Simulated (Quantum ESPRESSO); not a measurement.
## BAs (F-43m): thermal conductivity from displaced supercells

Aim: the lattice thermal conductivity of BAs, from forces on displaced supercells.

What experiment has found for this phase:
- thermal conductivity 1160 W/m/K near room temperature (given in “Boron isotope effect on the thermal conductivity of boron arsenide single crystals”, 2019, arxiv:1910.02152)
- thermal conductivity 1000 W/m/K near room temperature (given in “Thermal expansion coefficient and lattice anharmonicity of cubic boron arsenide”, 2019, arxiv:1903.01668)

Calculated with Quantum ESPRESSO 7.5; DFT LDA, scalar-relativistic, plane waves, GBRV ultrasoft pseudopotentials.

### 1. The starting structure

The structure is cubic, space group F-43m (No. 216). The conventional cell has a = 4.777 Å, b = 4.777 Å, c = 4.777 Å, α = 90.00°, β = 90.00°, γ = 90.00°. B has 4 As at 2.07 Å nearest. As has 4 B at 2.07 Å nearest. Farther neighbours are not listed.

As a file:

```cif
data_structure
_symmetry_space_group_name_H-M 'P 1'
_symmetry_Int_Tables_number 1
_cell_length_a 3.3778
_cell_length_b 3.3778
_cell_length_c 3.3778
_cell_angle_alpha 60.000
_cell_angle_beta 60.000
_cell_angle_gamma 60.000
_cell_volume 27.25
loop_
_atom_site_label
_atom_site_type_symbol
_atom_site_fract_x
_atom_site_fract_y
_atom_site_fract_z
_atom_site_occupancy
B1 B 0.00000 0.00000 0.00000 1
As2 As 0.25000 0.25000 0.25000 1
```

### 2. A first coarse run

Before spending time, one coarse run tells the gap and the pressure of the starting cell.

File probe.in:

```
 &control
    calculation='scf',
    prefix='x',
    outdir='./tmp',
    pseudo_dir='./pseudo',
    tprnfor=.true.,
    tstress=.true.,
    verbosity='high',
 /
 &system
    ibrav=0,
    nat=2,
    ntyp=2,
    ecutwfc=40.0,
    ecutrho=240.0,
    occupations='smearing',
    smearing='gaussian',
    degauss=0.01,
 /
 &electrons
    conv_thr=1.0d-07,
    mixing_beta=0.7,
    electron_maxstep=100,
 /
ATOMIC_SPECIES
 B      10.8100  B.upf
 As     74.9216  As.upf
CELL_PARAMETERS angstrom
     0.000000000    2.388500000    2.388500000
     2.388500000    0.000000000    2.388500000
     2.388500000    2.388500000    0.000000000
ATOMIC_POSITIONS crystal
 B      0.000000000   0.000000000   0.000000000
 As     0.250000000   0.250000000   0.250000000
K_POINTS automatic
 6 6 6 0 0 0
```

On the command line:

```bash
$ OMP_NUM_THREADS=1 mpirun -n 8 pw.x -nk 8 -in probe.in > probe.out
```

What it wrote:

```text
Program PWSCF v.7.5

     This program is part of the open-source Quantum ESPRESSO suite
     for quantum simulation of materials; please cite
         "P. Giannozzi et al., J. Phys.:Condens. Matter 21 395502 (2009);
         "P. Giannozzi et al., J. Phys.:Condens. Matter 29 465901 (2017);
         "P. Giannozzi et al., J. Chem. Phys. 152 154105 (2020);
     in publications or presentations arising from this work. More details at

     Message from routine setup:
     using ibrav=0 with symmetry is DISCOURAGED, use correct ibrav instead

     G-vector sticks info
     --------------------
     sticks:   dense  smooth     PW     G-vecs:    dense   smooth      PW
     Sum         673     439    151                11575     6231    1139

     Using Slab Decomposition

     bravais-lattice index     =            0
     lattice parameter (alat)  =       6.3832  a.u.
     unit-cell volume          =     183.9087 (a.u.)^3
     number of atoms/cell      =            2
     number of atomic types    =            2
     number of electrons       =         8.00
     number of Kohn-Sham states=            8
     kinetic-energy cutoff     =      40.0000  Ry
     charge density cutoff     =     240.0000  Ry
     scf convergence threshold =      1.0E-07
     mixing beta               =       0.7000
     number of iterations used =            8  plain     mixing
     Exchange-correlation= SLA  PZ   NOGX NOGC
                           (   1   1   0   0   0   0   0)

     celldm(1)=   6.383210  celldm(2)=   0.000000  celldm(3)=   0.000000
     celldm(4)=   0.000000  celldm(5)=   0.000000  celldm(6)=   0.000000

     crystal axes: (cart. coord. in units of alat)
               a(1) = (   0.000000   0.707107   0.707107 )
               a(2) = (   0.707107   0.000000   0.707107 )
               a(3) = (   0.707107   0.707107   0.000000 )

     reciprocal axes: (cart. coord. in units 2 pi/alat)
               b(1) = ( -0.707107  0.707107  0.707107 )
               b(2) = (  0.707107 -0.707107  0.707107 )
               b(3) = (  0.707107  0.707107 -0.707107 )

     PseudoPot. # 1 for B  read from file:
     ./pseudo/B.upf
     Pseudo is Ultrasoft + core correction, Zval =  3.0
     Using radial grid of  781 points,  4 beta functions with:
                l(1) =   0
                l(2) =   0
                l(3) =   1
                l(4) =   1
     Q(r) pseudized with  8 coefficients,  rinner =    1.100   1.100   1.100

     PseudoPot. # 2 for As read from file:
     ./pseudo/As.upf
     Pseudo is Ultrasoft + core correction, Zval =  5.0
     Using radial grid of  875 points,  6 beta functions with:
                l(1) =   0
                l(2) =   0
                l(3) =   1
                l(4) =   1
                l(5) =   2
                l(6) =   2
     Q(r) pseudized with  8 coefficients,  rinner =    1.300   1.300   1.300
                                                       1.300   1.300

     atomic species   valence    mass     pseudopotential
     B                 3.00    10.81000     B ( 1.00)
     As                5.00    74.92160     As( 1.00)

     24 Sym. Ops. (no inversion) found

                                    s                        frac. trans.

      isym =  1     identity

 cryst.   s( 1) = (     1          0          0      )
                  (     0          1          0      )
                  (     0          0          1      )

 cart.    s( 1) = (  1.0000000 -0.0000000  0.0000000 )
                  ( -0.0000000  1.0000000  0.0000000 )
                  ( -0.0000000  0.0000000  1.0000000 )

      isym =  2     180 deg rotation - cart. axis [0,0,1]

 cryst.   s( 2) = (     0          1         -1      )
                  (     1          0         -1      )
                  (     0          0         -1      )

 cart.    s( 2) = ( -1.0000000  0.0000000  0.0000000 )
                  (  0.0000000 -1.0000000  0.0000000 )
                  (  0.0000000 -0.0000000  1.0000000 )

      isym =  3     180 deg rotation - cart. axis [0,1,0]

 cryst.   s( 3) = (     0         -1          1      )
                  (     0         -1          0      )
                  (     1         -1          0      )

 cart.    s( 3) = ( -1.0000000 -0.0000000 -0.0000000 )
                  (  0.0000000  1.0000000 -0.0000000 )
                  (  0.0000000  0.0000000 -1.0000000 )

      isym =  4     180 deg rotation - cart. axis [1,0,0]

 cryst.   s( 4) = (    -1          0          0      )
                  (    -1          0          1      )
                  (    -1          1          0      )

 cart.    s( 4) = (  1.0000000  0.0000000 -0.0000000 )
                  ( -0.0000000 -1.0000000 -0.0000000 )
                  ( -0.0000000 -0.0000000 -1.0000000 )

      isym =  5     120 deg rotation - cart. axis [-1,-1,-1]

 cryst.   s( 5) = (     0          0          1      )
[...]
cart.    s( 5) = (  0.0000000  1.0000000 -0.0000000 )
[...]
isym =  6     120 deg rotation - cart. axis [-1,1,1]

 cryst.   s( 6) = (     1         -1          0      )
[...]
cart.    s( 6) = ( -0.0000000 -1.0000000 -0.0000000 )
[...]
isym =  7     120 deg rotation - cart. axis [1,1,-1]

 cryst.   s( 7) = (    -1          1          0      )
[...]
cart.    s( 7) = ( -0.0000000  1.0000000  0.0000000 )
[...]
isym =  8     120 deg rotation - cart. axis [1,-1,1]

 cryst.   s( 8) = (     0          0         -1      )
[...]
cart.    s( 8) = (  0.0000000 -1.0000000  0.0000000 )
[...]
isym =  9     120 deg rotation - cart. axis [1,1,1]

 cryst.   s( 9) = (     0          1          0      )
[...]
cart.    s( 9) = ( -0.0000000  0.0000000  1.0000000 )
[...]
isym = 10     120 deg rotation - cart. axis [-1,1,-1]

 cryst.   s(10) = (    -1          0          1      )
[...]
cart.    s(10) = (  0.0000000 -0.0000000  1.0000000 )
[...]
isym = 11     120 deg rotation - cart. axis [1,-1,-1]

 cryst.   s(11) = (     1          0         -1      )
[...]
cart.    s(11) = (  0.0000000  0.0000000 -1.0000000 )
[...]
isym = 12     120 deg rotation - cart. axis [-1,-1,1]

 cryst.   s(12) = (     0         -1          0      )
[...]
cart.    s(12) = ( -0.0000000 -0.0000000 -1.0000000 )
[...]
isym = 13     inv. 180 deg rotation - cart. axis [1,1,0]

[...]
occupation numbers
     1.0000   1.0000   1.0000   1.0000   0.0000   0.0000   0.0000   0.0000

          k = 0.1179 0.1179-0.1179 (   791 PWs)   bands (ev):

    -6.5724   5.4212   7.6945   7.6945  11.6594  12.5258  12.5258  15.0525

     occupation numbers
     1.0000   1.0000   1.0000   1.0000   0.0000   0.0000   0.0000   0.0000

          k = 0.2357 0.2357-0.2357 (   769 PWs)   bands (ev):

    -5.3137   1.6470   6.8658   6.8658  11.2337  13.1855  13.1855  17.0193

     occupation numbers
     1.0000   1.0000   1.0000   1.0000   0.0000   0.0000   0.0000   0.0000

          k =-0.3536-0.3536 0.3536 (   778 PWs)   bands (ev):

    -4.1745  -0.3859   6.5630   6.5630  11.0660  13.1331  13.1331  17.1794

     occupation numbers
     1.0000   1.0000   1.0000   1.0000   0.0000   0.0000   0.0000   0.0000

          k = 0.2357 0.0000-0.0000 (   793 PWs)   bands (ev):

    -6.4205   6.1084   6.6630   6.6630  10.5796  13.9982  13.9982  14.0366

     occupation numbers
     1.0000   1.0000   1.0000   1.0000   0.0000   0.0000   0.0000   0.0000

          k = 0.3536 0.1179-0.1179 (   795 PWs)   bands (ev):

    -5.4151   2.9176   5.7498   5.8624  11.0644  13.6731  14.7914  15.0904

     occupation numbers
     1.0000   1.0000   1.0000   1.0000   0.0000   0.0000   0.0000   0.0000

          k =-0.2357-0.4714 0.4714 (   792 PWs)   bands (ev):

    -4.0083   0.2004   4.7249   5.7912  11.3735  13.9157  14.7317  16.6228

     occupation numbers
     1.0000   1.0000   1.0000   1.0000   0.0000   0.0000   0.0000   0.0000

          k =-0.1179-0.3536 0.3536 (   792 PWs)   bands (ev):

    -4.4444   0.9249   4.3293   6.4488  11.8768  13.9991  14.0528  16.9777

     occupation numbers
     1.0000   1.0000   1.0000   1.0000   0.0000   0.0000   0.0000   0.0000

          k = 0.0000-0.2357 0.2357 (   791 PWs)   bands (ev):

[...]
occupation numbers
[...]
k = 0.4714 0.0000-0.0000 (   797 PWs)   bands (ev):

[...]
occupation numbers
[...]
k =-0.1179-0.5893 0.5893 (   779 PWs)   bands (ev):

[...]
occupation numbers
[...]
k =-0.0000-0.4714 0.4714 (   792 PWs)   bands (ev):

[...]
occupation numbers
[...]
k =-0.7071 0.0000 0.0000 (   790 PWs)   bands (ev):

    -2.9015  -0.0530   4.3026   4.3026   9.6985   9.7870  19.6653  19.6653

     occupation numbers
     1.0000   1.0000   1.0000   1.0000   0.0000   0.0000   0.0000   0.0000

          k =-0.2357-0.4714 0.7071 (   781 PWs)   bands (ev):

    -4.2442   1.6676   3.4958   5.1562  12.1151  13.5342  14.2295  17.3924

     occupation numbers
     1.0000   1.0000   1.0000   1.0000   0.0000   0.0000   0.0000   0.0000

          k =-0.1179-0.3536 0.5893 (   780 PWs)   bands (ev):

    -3.2393   0.3989   2.9562   4.5029  12.6588  13.6015  15.8078  17.2480

     occupation numbers
     1.0000   1.0000   1.0000   1.0000   0.0000   0.0000   0.0000   0.0000

          k =-0.7071 0.2357 0.0000 (   772 PWs)   bands (ev):

    -2.7819   0.2835   3.2112   3.3981  12.1344  12.2865  17.0330  17.2041

     occupation numbers
     1.0000   1.0000   1.0000   1.0000   0.0000   0.0000   0.0000   0.0000

     the Fermi energy is     8.9632 ev

!    total energy              =     -46.19060100 Ry
     estimated scf accuracy    <       0.00000002 Ry
     smearing contrib. (-TS)   =      -0.00000000 Ry
     internal energy E=F+TS    =     -46.19060100 Ry

     The total energy is F=E-TS. E is the sum of the following terms:
     one-electron contribution =       6.63207277 Ry
     hartree contribution      =       1.24949174 Ry
     xc contribution           =     -34.13874682 Ry
     ewald contribution        =     -19.93341868 Ry

     convergence has been achieved in   6 iterations

     Forces acting on atoms (cartesian axes, Ry/au):

     atom    1 type  1   force =    -0.00000000   -0.00000000    0.00000000
     atom    2 type  2   force =     0.00000000    0.00000000   -0.00000000
     The non-local contrib.  to forces
     atom    1 type  1   force =     0.00000000    0.00000000    0.00000000
     atom    2 type  2   force =     0.00000000    0.00000000   -0.00000000
     The ionic contribution  to forces
     atom    1 type  1   force =    -0.00000000    0.00000000    0.00000000
     atom    2 type  2   force =    -0.00000000    0.00000000   -0.00000000
     The local contribution  to forces
     atom    1 type  1   force =     0.00000000    0.00000000    0.00000000
     atom    2 type  2   force =     0.00000000    0.00000000    0.00000000
     The core correction contribution to forces
     atom    1 type  1   force =     0.00000000    0.00000000   -0.00000000
     atom    2 type  2   force =     0.00000000    0.00000000    0.00000000
     The Hubbard contrib.    to forces
     atom    1 type  1   force =     0.00000000    0.00000000    0.00000000
     atom    2 type  2   force =     0.00000000    0.00000000    0.00000000
     The SCF correction term to forces
     atom    1 type  1   force =     0.00000000   -0.00000000    0.00000000
     atom    2 type  2   force =     0.00000000   -0.00000000   -0.00000000

     Total force =     0.000000     Total SCF correction =     0.000000

     Computing stress (Cartesian axis) and pressure

          total   stress  (Ry/bohr**3)                   (kbar)     P=      -25.50
  -0.00017333   0.00000000   0.00000000          -25.50        0.00        0.00
   0.00000000  -0.00017333   0.00000000            0.00      -25.50        0.00
   0.00000000   0.00000000  -0.00017333            0.00        0.00      -25.50

     kinetic stress (kbar)   4353.52     -0.00      0.00
                               -0.00   4353.52     -0.00
                                0.00     -0.00   4353.52

     local   stress (kbar)   6863.83     -0.00     -0.00
                               -0.00   6863.83     -0.00
                               -0.00     -0.00   6863.83

     nonloc. stress (kbar)  -4213.38      0.00      0.00
                                0.00  -4213.38     -0.00
                                0.00     -0.00  -4213.38

     hartree stress (kbar)    333.15      0.00      0.00
                                0.00    333.15      0.00
                                0.00      0.00    333.15

     exc-cor stress (kbar)  20853.95      0.00      0.00
                                0.00  20853.95      0.00
                                0.00      0.00  20853.95

     corecor stress (kbar) -22901.77      0.00      0.00
                                0.00 -22901.77      0.00
                                0.00      0.00 -22901.77

     ewald   stress (kbar)  -5314.79      0.00      0.00
                                0.00  -5314.79      0.00
                                0.00      0.00  -5314.79

     hubbard stress (kbar)      0.00      0.00      0.00
                                0.00      0.00      0.00
                                0.00      0.00      0.00

     DFT-D   stress (kbar)      0.00      0.00      0.00
[...]
XDM     stress (kbar)      0.00      0.00      0.00
[...]
dft-nl  stress (kbar)      0.00      0.00      0.00
                                0.00      0.00      0.00
                                0.00      0.00      0.00

     TS-vdW  stress (kbar)      0.00      0.00      0.00
                                0.00      0.00      0.00
                                0.00      0.00      0.00

     MDB     stress (kbar)      0.00      0.00      0.00
                                0.00      0.00      0.00
                                0.00      0.00      0.00

     3D-RISM stress (kbar)      0.00      0.00      0.00
                                0.00      0.00      0.00
                                0.00      0.00      0.00

     Writing all to output data dir ./tmp/x.save/ :
     XML data file, charge density, pseudopotentials, collected wavefunctions

   JOB DONE.
```

Wall time 1.6 s (8 MPI ranks of Arm Neoverse N1, shared host); 12 s of CPU time.

A gap read on the k-mesh alone can miss the band edges.

Numbers from this step:

```
volume per atom   : 13.63 Å³
pressure          : -2.55 GPa
gap on the k-mesh : 1.222 eV
```

The start is under -2.5 GPa at this level and looks like an insulator or semiconductor on this mesh.

(Continued in part 2 of 5.)

[Logs are printed without paths, hosts, clocks, repeated set-up lines and the standing remarks that a program may print on its own settings, such as how far it seeks lower states.]

[Hosts, paths, dates, database ids (printed as entryN), source tags and the programs' standing remarks are cut or masked in the printed files.]

[A step with changed settings may run another functional than the one named; its input shows which.]

[Of the runs on displaced cells, only some may be shown.]
